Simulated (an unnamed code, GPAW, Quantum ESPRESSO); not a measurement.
# The valence band of MgTe as photoemission sees it, part 3 of 8

What would valence photoemission of MgTe look like, and what sets its shape?

unnamed code, Quantum ESPRESSO 7.5 and GPAW 26.7.0; DFT, PBE, plane-wave PAW, default files, scalar-relativistic (the session's first sound run).

So far. Step 2 (The base run): At this level the gap is 2.56 eV on the path. Step 4 (With LDA): At this level the gap is 2.32 eV on the path.

### Step 6. Quantum ESPRESSO: self-consistent run

This step: DFT, PBE, plane waves, ultrasoft GBRV pseudopotentials, scalar-relativistic (Quantum ESPRESSO 7.5).

The main run's cell is run in Quantum ESPRESSO, with other potentials, to see which digits hang on the program.

Input file scf.in:

```
&control
  calculation = 'scf'
  prefix = 'pes'
  outdir = './tmp'
  pseudo_dir = './pp'
  tprnfor = .true.
  tstress = .true.
/
&system
  ibrav = 0
  nat = 4
  ntyp = 2
  ecutwfc = 40.0
  ecutrho = 200.0
  occupations = 'smearing'
  nbnd = 28
  smearing = 'fd'
  degauss = 0.00147
/
&electrons
  conv_thr = 4e-09
  mixing_beta = 0.5
  electron_maxstep = 120
/
ATOMIC_SPECIES
Te 127.6000 te_pbe_v1.uspp.F.UPF
Mg 24.3050 mg_pbe_v1.4.uspp.F.UPF
CELL_PARAMETERS angstrom
 4.520000000 0.000000000 0.000000000
 -2.260000000 3.914434825 0.000000000
 0.000000000 0.000000000 7.330000000
ATOMIC_POSITIONS crystal
Te 0.666666667 0.333333333 0.885000000
Te 0.333333333 0.666666667 0.385000000
Mg 0.666666667 0.333333333 0.500000000
Mg 0.333333333 0.666666667 0.000000000
K_POINTS automatic
6 6 4 0 0 0
```

On the command line:

```console
$ OMP_NUM_THREADS=1 mpirun -n 2 pw.x -nk 2 -in scf.in > scf.out
```

The log of the run:

```text
Program PWSCF v.7.5 starts

     This program is part of the open-source Quantum ESPRESSO suite
     for quantum simulation of materials; please cite
         "P. Giannozzi et al., J. Phys.:Condens. Matter 21 395502 (2009);
         "P. Giannozzi et al., J. Phys.:Condens. Matter 29 465901 (2017);
         "P. Giannozzi et al., J. Chem. Phys. 152 154105 (2020);
          URL
     in publications or presentations arising from this work. More details at

     Parallel version (MPI & OpenMP), running on       2 processor cores
     Number of MPI processes:                 2
     Threads/MPI process:                     1

     MPI processes distributed on     1 nodes
     201598 MiB available memory on the printing compute node when the environment starts

     Current dimensions of program PWSCF are:
     Max number of different atomic species (ntypx) = 10
     Max number of k-points (npk) =  40000
     Max angular momentum in pseudopotentials (lmaxx) =  4
     Message from routine setup:
     using ibrav=0 with symmetry is DISCOURAGED, use correct ibrav instead

     K-points division:     npool     =       2
     Subspace diagonalization in iterative solution of the eigenvalue problem:
     a serial algorithm will be used

     G-vector sticks info
     --------------------
     sticks:   dense  smooth     PW     G-vecs:    dense   smooth      PW
     Sum        1015     805    241                41853    29971    4747

     Using Slab Decomposition

     bravais-lattice index     =            0
     lattice parameter (alat)  =       8.5416  a.u.
     unit-cell volume          =     875.2015 (a.u.)^3
     number of atoms/cell      =            4
     number of atomic types    =            2
     number of electrons       =        32.00
     number of Kohn-Sham states=           28
     kinetic-energy cutoff     =      40.0000  Ry
     charge density cutoff     =     200.0000  Ry
     scf convergence threshold =      4.0E-09
     mixing beta               =       0.5000
     number of iterations used =            8  plain     mixing
     Exchange-correlation=  SLA  PW   PBX  PBC
                           (   1   4   3   4   0   0   0)

     celldm(1)=   8.541562  celldm(2)=   0.000000  celldm(3)=   0.000000
     celldm(4)=   0.000000  celldm(5)=   0.000000  celldm(6)=   0.000000

     crystal axes: (cart. coord. in units of alat)
               a(1) = (   1.000000   0.000000   0.000000 )
               a(2) = (  -0.500000   0.866025   0.000000 )
               a(3) = (   0.000000   0.000000   1.621681 )

     reciprocal axes: (cart. coord. in units 2 pi/alat)
               b(1) = (  1.000000  0.577350 -0.000000 )
               b(2) = (  0.000000  1.154701  0.000000 )
               b(3) = (  0.000000 -0.000000  0.616644 )

     PseudoPot. # 1 for Te read from file:
     ./pp/te_pbe_v1.uspp.F.UPF
     Pseudo is Ultrasoft + core correction, Zval =  6.0
     Generated by new atomic code, or converted to UPF format
     Using radial grid of  891 points,  5 beta functions with:
                l(1) =   0
                l(2) =   0
                l(3) =   1
                l(4) =   1
                l(5) =   2
     Q(r) pseudized with  6 coefficients,  rinner =    1.800   1.800   1.800
                                                       1.800   1.800

     PseudoPot. # 2 for Mg read from file:
     ./pp/mg_pbe_v1.4.uspp.F.UPF
     Pseudo is Ultrasoft, Zval = 10.0
     Generated by new atomic code, or converted to UPF format
     Using radial grid of  821 points,  7 beta functions with:
                l(1) =   0
                l(2) =   0
                l(3) =   0
                l(4) =   1
                l(5) =   1
                l(6) =   2
                l(7) =   2
     Q(r) pseudized with  8 coefficients,  rinner =    1.200   1.200   1.200
                                                       1.200   1.200

     atomic species   valence    mass     pseudopotential
     Te                6.00   127.60000     Te( 1.00)
     Mg               10.00    24.30500     Mg( 1.00)

     12 Sym. Ops. (no inversion) found ( 6 have fractional translation)

   Cartesian axes

     site n.     atom                  positions (alat units)
         1        Te     tau(   1) = (   0.5000000   0.2886751   1.4351881  )
         2        Te     tau(   2) = (  -0.0000000   0.5773503   0.6243473  )
         3        Mg     tau(   3) = (   0.5000000   0.2886751   0.8108407  )
         4        Mg     tau(   4) = (  -0.0000000   0.5773503   0.0000000  )

     number of k points=    21  Fermi-Dirac smearing, width (Ry)=  0.0015
                       cart. coord. in units 2pi/alat
        k(    1) = (   0.0000000   0.0000000   0.0000000), wk =   0.0138889
        k(    2) = (   0.0000000   0.0000000   0.1541610), wk =   0.0277778
        k(    3) = (   0.0000000   0.0000000  -0.3083220), wk =   0.0138889
        k(    4) = (   0.0000000   0.1924501   0.0000000), wk =   0.0833333
        k(    5) = (   0.0000000   0.1924501   0.1541610), wk =   0.1666667
        k(    6) = (   0.0000000   0.1924501  -0.3083220), wk =   0.0833333
        k(    7) = (   0.0000000   0.3849002   0.0000000), wk =   0.0833333
        k(    8) = (   0.0000000   0.3849002   0.1541610), wk =   0.1666667
        k(    9) = (   0.0000000   0.3849002  -0.3083220), wk =   0.0833333
        k(   10) = (   0.0000000  -0.5773503   0.0000000), wk =   0.0416667
        k(   11) = (   0.0000000  -0.5773503   0.1541610), wk =   0.0833333
        k(   12) = (   0.0000000  -0.5773503  -0.3083220), wk =   0.0416667
        k(   13) = (   0.1666667   0.2886751   0.0000000), wk =   0.0833333
        k(   14) = (   0.1666667   0.2886751   0.1541610), wk =   0.1666667
        k(   15) = (   0.1666667   0.2886751  -0.3083220), wk =   0.0833333
        k(   16) = (   0.1666667   0.4811252   0.0000000), wk =   0.1666667
        k(   17) = (   0.1666667   0.4811252   0.1541610), wk =   0.3333333
        k(   18) = (   0.1666667   0.4811252  -0.3083220), wk =   0.1666667
        k(   19) = (   0.3333333   0.5773503   0.0000000), wk =   0.0277778
        k(   20) = (   0.3333333   0.5773503   0.1541610), wk =   0.0555556
        k(   21) = (   0.3333333   0.5773503  -0.3083220), wk =   0.0277778

     Dense  grid:    41853 G-vectors     FFT dimensions: (  40,  40,  64)

     Smooth grid:    29971 G-vectors     FFT dimensions: (  36,  36,  60)

     Initial potential from superposition of free atoms

[...]
iteration #  3     ecut=    40.00 Ry     beta= 0.50
     Davidson diagonalization with overlap
     ethr =  4.17E-05,  avg # of iterations =  6.1

     total energy              =    -303.89919966 Ry
     estimated scf accuracy    <       0.00217595 Ry

     iteration #  4     ecut=    40.00 Ry     beta= 0.50
     Davidson diagonalization with overlap
     ethr =  6.80E-06,  avg # of iterations =  4.8

     total energy              =    -303.89932507 Ry
     estimated scf accuracy    <       0.00005770 Ry

     iteration #  5     ecut=    40.00 Ry     beta= 0.50
     Davidson diagonalization with overlap
     ethr =  1.80E-07,  avg # of iterations =  3.2

     total energy              =    -303.89933454 Ry
     estimated scf accuracy    <       0.00000341 Ry

     iteration #  6     ecut=    40.00 Ry     beta= 0.50
     Davidson diagonalization with overlap
     ethr =  1.07E-08,  avg # of iterations =  3.4

     total energy              =    -303.89933560 Ry
     estimated scf accuracy    <       0.00000023 Ry

     iteration #  7     ecut=    40.00 Ry     beta= 0.50
     Davidson diagonalization with overlap
     ethr =  7.13E-10,  avg # of iterations =  3.1

     total energy              =    -303.89933570 Ry
     estimated scf accuracy    <       0.00000002 Ry

     iteration #  8     ecut=    40.00 Ry     beta= 0.50
     Davidson diagonalization with overlap
     ethr =  6.79E-11,  avg # of iterations =  2.0

     End of self-consistent calculation

          k = 0.0000 0.0000 0.0000 (  3753 PWs)   bands (ev):

   -71.8363 -71.8363 -38.6098 -38.6093 -38.6050 -38.6050 -38.6049 -38.6049
    -7.1435  -6.4878  -0.0958   2.6567   2.6567   3.1596   3.1596   3.3131
     5.8695   6.1919   8.4754   8.4754   8.8914   9.4471   9.4471  10.4963
    10.4963  11.5851  11.6687  12.4344

          k = 0.0000 0.0000 0.1542 (  3778 PWs)   bands (ev):

   -71.8363 -71.8363 -38.6097 -38.6093 -38.6050 -38.6050 -38.6049 -38.6049
    -7.0610  -6.6005   0.2623   2.4830   2.7238   2.7238   3.0787   3.0787
     6.3585   6.5659   8.4980   8.4980   8.6813   9.1532   9.1532  10.7974
    11.0153  11.0153  11.7316  12.9911

          k = 0.0000 0.0000-0.3083 (  3748 PWs)   bands (ev):

   -71.8363 -71.8363 -38.6095 -38.6095 -38.6049 -38.6049 -38.6049 -38.6049
    -6.8455  -6.8455   1.2171   1.2171   2.8943   2.8943   2.8943   2.8943
     6.7443   6.7443   8.7145   8.7145   8.7145   8.7145   9.3845   9.3845
    12.3085  12.3085  12.3085  12.4039

          k = 0.0000 0.1925 0.0000 (  3761 PWs)   bands (ev):

   -71.8363 -71.8363 -38.6098 -38.6093 -38.6051 -38.6050 -38.6050 -38.6049
    -7.0177  -6.4182   0.0819   1.7687   2.2091   2.4156   3.0522   3.1725
     6.7769   6.9202   8.2504   8.8104   8.9106   9.4557   9.5308  10.0338
    10.2704  10.7975  12.9021  13.2958

          k = 0.0000 0.1925 0.1542 (  3745 PWs)   bands (ev):

   -71.8363 -71.8363 -38.6097 -38.6094 -38.6051 -38.6050 -38.6050 -38.6049
    -6.9410  -6.5194   0.3642   1.7966   1.9714   2.4964   2.8974   2.9439
     6.9677   7.2328   8.1861   8.6015   8.9003   8.9949   9.8028  10.3053
    10.6853  10.7995  12.7697  13.2568

          k = 0.0000 0.1925-0.3083 (  3734 PWs)   bands (ev):

   -71.8363 -71.8363 -38.6095 -38.6095 -38.6050 -38.6050 -38.6050 -38.6050
[...]
11.9304  11.9304  11.9823  11.9823

          k = 0.0000 0.3849 0.0000 (  3737 PWs)   bands (ev):

[...]
11.3129  11.9335  12.3698  13.3036

          k = 0.0000 0.3849 0.1542 (  3747 PWs)   bands (ev):

[...]
11.2940  11.6696  12.6605  13.3966

          k = 0.0000 0.3849-0.3083 (  3740 PWs)   bands (ev):

[...]
11.9548  11.9548  12.1758  12.1758

          k = 0.0000-0.5774 0.0000 (  3738 PWs)   bands (ev):

[...]
13.1969  13.5482  13.7410  13.8915

          k = 0.0000-0.5774 0.1542 (  3736 PWs)   bands (ev):

[...]
12.7918  13.8794  14.0122  14.0323

          k = 0.0000-0.5774-0.3083 (  3752 PWs)   bands (ev):

[...]
13.3000  13.3000  14.3523  14.3535

          k = 0.1667 0.2887 0.0000 (  3735 PWs)   bands (ev):

[...]
11.2885  11.7825  12.9800  13.2341

          k = 0.1667 0.2887 0.1542 (  3737 PWs)   bands (ev):

[...]
11.4957  11.5484  12.9541  13.0860

          k = 0.1667 0.2887-0.3083 (  3744 PWs)   bands (ev):

[...]
11.8913  11.8913  12.7997  12.7997

          k = 0.1667 0.4811 0.0000 (  3734 PWs)   bands (ev):

[...]
11.8467  12.5585  13.4670  13.8153

          k = 0.1667 0.4811 0.1542 (  3730 PWs)   bands (ev):

[...]
11.7324  12.8477  13.4105  13.9463

          k = 0.1667 0.4811-0.3083 (  3740 PWs)   bands (ev):

[...]
12.8101  12.8101  14.0231  14.0231

          k = 0.3333 0.5774 0.0000 (  3744 PWs)   bands (ev):

[...]
-6.3297  -6.3297   0.5308   0.5308   0.7144   1.7344   1.7977   1.7977
     6.7315   9.0906   9.0906   9.3477   9.5829   9.5829  10.7926  10.7926
    11.1124  11.9771  11.9772  13.0778

          k = 0.3333 0.5774 0.1542 (  3723 PWs)   bands (ev):

   -71.8363 -71.8363 -38.6095 -38.6095 -38.6053 -38.6053 -38.6052 -38.6051
    -6.3268  -6.3268   0.2979   0.2979   0.8300   1.5367   2.2242   2.2242
     7.2273   7.8784   7.8784   9.2694   9.8251   9.8251  10.8784  11.2953
    11.4079  11.4079  12.6125  12.6125

          k = 0.3333 0.5774-0.3083 (  3726 PWs)   bands (ev):

   -71.8363 -71.8363 -38.6095 -38.6095 -38.6053 -38.6053 -38.6052 -38.6052
    -6.3240  -6.3240   0.1329   0.1329   1.1454   1.1454   2.6210   2.6210
     7.1364   7.1364   8.4139   8.4139   9.9260   9.9260  10.5844  10.5844
    11.2836  11.2836  14.3555  14.3555

     the Fermi energy is     3.7316 ev

!    total energy              =    -303.89933570 Ry
     estimated scf accuracy    <          1.2E-09 Ry
     smearing contrib. (-TS)   =      -0.00000000 Ry
     internal energy E=F+TS    =    -303.89933570 Ry

     The total energy is F=E-TS. E is the sum of the following terms:
     one-electron contribution =    -242.82418414 Ry
     hartree contribution      =     121.01687177 Ry
     xc contribution           =     -62.83357209 Ry
     ewald contribution        =    -119.25845125 Ry

     convergence has been achieved in   8 iterations

     Forces acting on atoms (cartesian axes, Ry/au):

     atom    1 type  1   force =     0.00000000    0.00000000   -0.00928093
     atom    2 type  1   force =    -0.00000000   -0.00000000   -0.00928093
     atom    3 type  2   force =     0.00000000   -0.00000000    0.00928093
     atom    4 type  2   force =     0.00000000    0.00000000    0.00928093

     Total force =     0.018562     Total SCF correction =     0.000012

     Computing stress (Cartesian axis) and pressure

          total   stress  (Ry/bohr**3)                   (kbar)     P=       24.35
   0.00019704   0.00000000  -0.00000000           28.99        0.00       -0.00
   0.00000000   0.00019704  -0.00000000            0.00       28.99       -0.00
   0.00000000   0.00000000   0.00010251            0.00        0.00       15.08

     XML data file, charge density, pseudopotentials, collected wavefunctions

     Called by init_run:

     Called by electrons:

     Called by c_bands:

     Called by *egterg:

     Called by h_psi:

     General routines

     Parallel routines

=------------------------------------------------------------------------------=
   JOB DONE.
=------------------------------------------------------------------------------=
```

This step gave:

```
free energy       : -4134.7611 eV
Fermi energy      : 3.732 eV
pressure          : 2.435 GPa
gap on the k-mesh : 2.556 eV
```

At this level the gap is 2.56 eV on the k-mesh of the self-consistent run, which can miss the band edges.

(Part 3 of 8 ends here.)

[Logs are printed without paths, hosts, clocks, repeated set-up lines and the standing remarks that a program may print on its own settings, such as how far it seeks lower states.]

[Hosts, paths, dates, database ids (printed as entryN), source tags and the programs' standing remarks are cut or masked in the printed files.]

[Maps of the electrostatic potential energy from the unnamed code leave out the sawtooth potential of an applied field or a dipole correction, so their vacuum need not be flat; work functions include it.]

[Peak lists hold at most the 14 tallest peaks of each spectrum; further lines can be left out.]
